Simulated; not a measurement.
## Sensitivity of the G0W0 gap of MoS2 (P6_3/mmc)

A base run on MoS2 (P6_3/mmc), then changed inputs.

Main program and level: unnamed code; G0W0 on PBE, plane waves, PAW.

This is a report of a sequence of runs, with most program output left out.

The database entry behind the starting cell differs from later determinations by our own check (about 0.3 % long), so it need not match the best structure at ambient conditions.

## (1) Starting point

Symmetry: P6_3/mmc, No. 194, hexagonal system. The conventional cell has a = 3.169 Å, b = 3.169 Å, c = 12.324 Å, α = 90.00°, β = 90.00°, γ = 120.00°. Nearest to Mo lie 6 S at 2.41 Å. Nearest to S lie 3 Mo at 2.41 Å. Farther neighbours and most contacts between anions are not listed.

The cell and positions come from the Crystallography Open Database and are kept as given unless a step says otherwise. The default PAW set here is soft_2. Its files were made with PBE.

## (2) The base run: 6×6×2 mesh, 243 empty bands, screening to 100 eV

Now the one-shot GW correction: screening in the RPA, then the self-energy of the levels asked for.

Contents of input.yaml:

```yaml
crystal:
  lattice:
    - [3.169, 0.0, 0.0]
    - [-1.5845, 2.7444345046, 0.0]
    - [0.0, 0.0, 12.324]
  atoms:
    - { symbol: Mo, position: [0.3333333333, 0.6666666667, 0.25] }
    - { symbol: Mo, position: [0.6666666667, 0.3333333333, 0.75] }
    - { symbol: S, position: [0.3333333333, 0.6666666667, 0.623] }
    - { symbol: S, position: [0.6666666667, 0.3333333333, 0.123] }
    - { symbol: S, position: [0.3333333333, 0.6666666667, 0.877] }
    - { symbol: S, position: [0.6666666667, 0.3333333333, 0.377] }
kpoints:
  mp_grid: { grid: [6, 6, 2] }
hamiltonian:
  xc: pbe
scf:
  occupations: { method: fixed }
gw:
  n_empty_bands: 243
  ecut_chi: 100
  qp_bands: [v2, c2]
  qp_kpoints: band_edges
  screening: { model: contour_deformation }
```

Run with:

```
$ dft run input.yaml --threads 3 --pin off --max-ram 92160MiB --backend cuda --events-out ev --progress --plain --runs-dir out --devices 1 --max-vram 13GiB
```

Elapsed: 19 s, on 1 × NVIDIA H100 80GB HBM3 (shared by 6 runs) with 3 threads of AMD EPYC 7R13 (Zen 3), shared host; peak memory 1.3 GiB; 20 s of CPU time.

Numbers from this step:

| Item | Value |
| --- | --- |
| bands summed | 269 |
| RPA ε∞ on this mesh (eigenvalues) | 6.249, 15.26, 15.26 |
| plane waves in the screening matrix | 255 |
| q-points in the mesh | 72 |
| G0W0 gap on the mesh | 1.207 eV |
| k of the valence top | 0, 0, 0 |
| k of the conduction bottom | 0.1667, 0.1667, 0 |
| starting gap on the mesh | 0.8857 eV |
| Z at the valence top | 0.7392 |
| Z at the conduction bottom | 0.7492 |
| least direct G0W0 gap on the computed points | 2.079 eV |

The gap on the mesh goes from 0.89 eV to 1.21 eV, a correction of +0.32 eV. Between the two edge states, bare exchange in place of the xc potential would open the gap by 4.75 eV, and correlation takes back 4.43 eV.

## (3) Variant: accuracy level

input.yaml: that of step 2 with these lines changed.

```diff
@@ -24 +24,2 @@
   screening: { model: contour_deformation }
+accuracy: low
```

Run time: 12 s. Hardware: 1 × NVIDIA H100 80GB HBM3 (shared by 6 runs) with 3 threads; peak memory 1.3 GiB.

The G0W0 gap on the mesh is 1.207 eV.

Against the base:

```csv
setting,base,variant
accuracy,-,low
```

```csv
quantity,variant,base
starting gap on the mesh,0.886,0.886
G0W0 gap on the mesh,1.207,1.207
least direct G0W0 gap on the computed points,2.079,2.079
Z at the valence top,0.739,0.739
Z at the conduction bottom,0.749,0.749
```

## (4) Variant: all filled levels at the zone centre

input.yaml: that of step 3 with these lines changed.

```diff
@@ -21,5 +21,4 @@
   ecut_chi: 100
-  qp_bands: [v2, c2]
-  qp_kpoints: band_edges
+  qp_bands: [lowest, c2]
+  qp_kpoints: [[0, 0, 0]]
   screening: { model: contour_deformation }
-accuracy: low
```

It took 14 s on 1 × NVIDIA H100 80GB HBM3 (shared by 6 runs) with 3 threads; peak memory 1.3 GiB; 20 s of CPU time.

Absolute levels on the run's own zero. QP, by row:

```csv
k index,band,KS (eV),Sigma_x (eV),Sigma_c (eV),Vxc (eV),Z,QP linearised (eV),QP (eV),source,doubts
0,1,-50.62,-47.84,15.52,-32.02,0.5486,-50.92,-50.92,root,z_under_floor
0,2,-50.62,-47.84,15.52,-32.02,0.5486,-50.92,-50.92,root,z_under_floor
0,3,-24.77,-39.21,10.18,-28.81,0.6053,-24.99,-24.99,root,
0,4,-24.77,-39.21,10.18,-28.81,0.6048,-24.99,-24.99,root,
0,5,-24.54,-39.33,9.926,-29.2,0.6011,-24.75,-24.75,root,
0,6,-24.54,-39.33,9.926,-29.2,0.6011,-24.75,-24.75,root,
0,7,-24.54,-39.33,9.926,-29.2,0.6011,-24.75,-24.75,root,
0,8,-24.54,-39.33,9.926,-29.2,0.6011,-24.75,-24.75,root,
0,9,-4.058,-24.06,8.277,-15.79,0.5937,-4.051,-4.051,root,z_under_floor
0,10,-3.789,-24.2,8.105,-16.08,0.6107,-3.804,-3.804,root,
0,11,-2.846,-24.1,7.667,-16.27,0.6442,-3.015,-3.013,root,
0,12,-2.404,-24.45,7.439,-16.86,0.6631,-2.562,-2.561,root,
0,13,4.038,-18.8,4.684,-13.94,0.6538,3.871,3.87,root,
0,14,5.072,-19.4,4.059,-15.22,0.7091,4.946,4.946,root,
0,15,7.41,-17.45,3.133,-13.95,0.6997,7.038,7.042,root,
0,16,7.626,-20.45,2.583,-17.88,0.6979,7.644,7.644,root,
0,17,7.626,-20.45,2.583,-17.88,0.6979,7.644,7.644,root,
0,18,7.639,-20.45,2.564,-17.91,0.6982,7.66,7.66,root,
0,19,7.639,-20.45,2.564,-17.91,0.6982,7.66,7.66,root,
0,20,8.72,-20.24,1.695,-18.56,0.7365,8.74,8.74,root,
0,21,8.72,-20.24,1.695,-18.56,0.7365,8.74,8.74,root,
0,22,8.767,-20.29,1.65,-18.67,0.7373,8.798,8.798,root,
0,23,8.767,-20.29,1.65,-18.67,0.7373,8.798,8.798,root,
0,24,9.712,-18.55,2.147,-16.14,0.7465,9.446,9.447,root,
0,25,9.75,-18.7,1.147,-17.59,0.7316,9.787,9.787,root,
0,26,10.9,-19.74,0.661,-19.18,0.7392,11,11,root,
0,27,12.99,-13.79,-4.204,-18.52,0.7404,13.53,13.52,root,
0,28,12.99,-13.79,-4.204,-18.52,0.7404,13.53,13.52,root,
```

Against the base:

```csv
setting,base,variant
levels asked,v2 to c2,lowest to c2
points asked,band edges,"[[0, 0, 0]]"
```

## (5) Summary of results

```
base                                 : 1.21 eV, 19 s
accuracy level                       : 1.21 eV, 12 s
all filled levels at the zone centre : direct gap at the listed points 2.52 eV, 14 s
```

What this shows: Accuracy level: the gap moves by +0.00 eV. All filled levels at the zone centre: only the listed points were computed; the least direct gap there is 2.52 eV, with levels asked and points asked changed against the base. All runs here use a coarse mesh and modest cutoffs; they test settings and are not final values. The 6×6×2 mesh is coarse for this cell (its supercell is 19 Å along the shortest edge). The RPA ε∞ on it, from the PBE start, is 6.25 and 15.26; such meshes misread the long-range screening, most where the gap is narrow. The many-body steps are scalar-relativistic: spin-orbit coupling is not in them.

[Paths, hosts, dates, memory and timing lines, banners, echoed tables and standing remarks are left out of the program output.]

[Logs are printed without paths, hosts, clocks, repeated set-up lines and the standing remarks that a program may print on its own settings, such as how far it seeks lower states.]

[Runs of the session that timed out or met a known fault of the program may be left out.]

[Cells called generated may have been cut or substituted from an entry of the Crystallography Open Database or the Materials Project.]

[Hosts, paths, dates, database ids (printed as entryN), source tags and the programs' standing remarks are cut or masked in the printed files.]
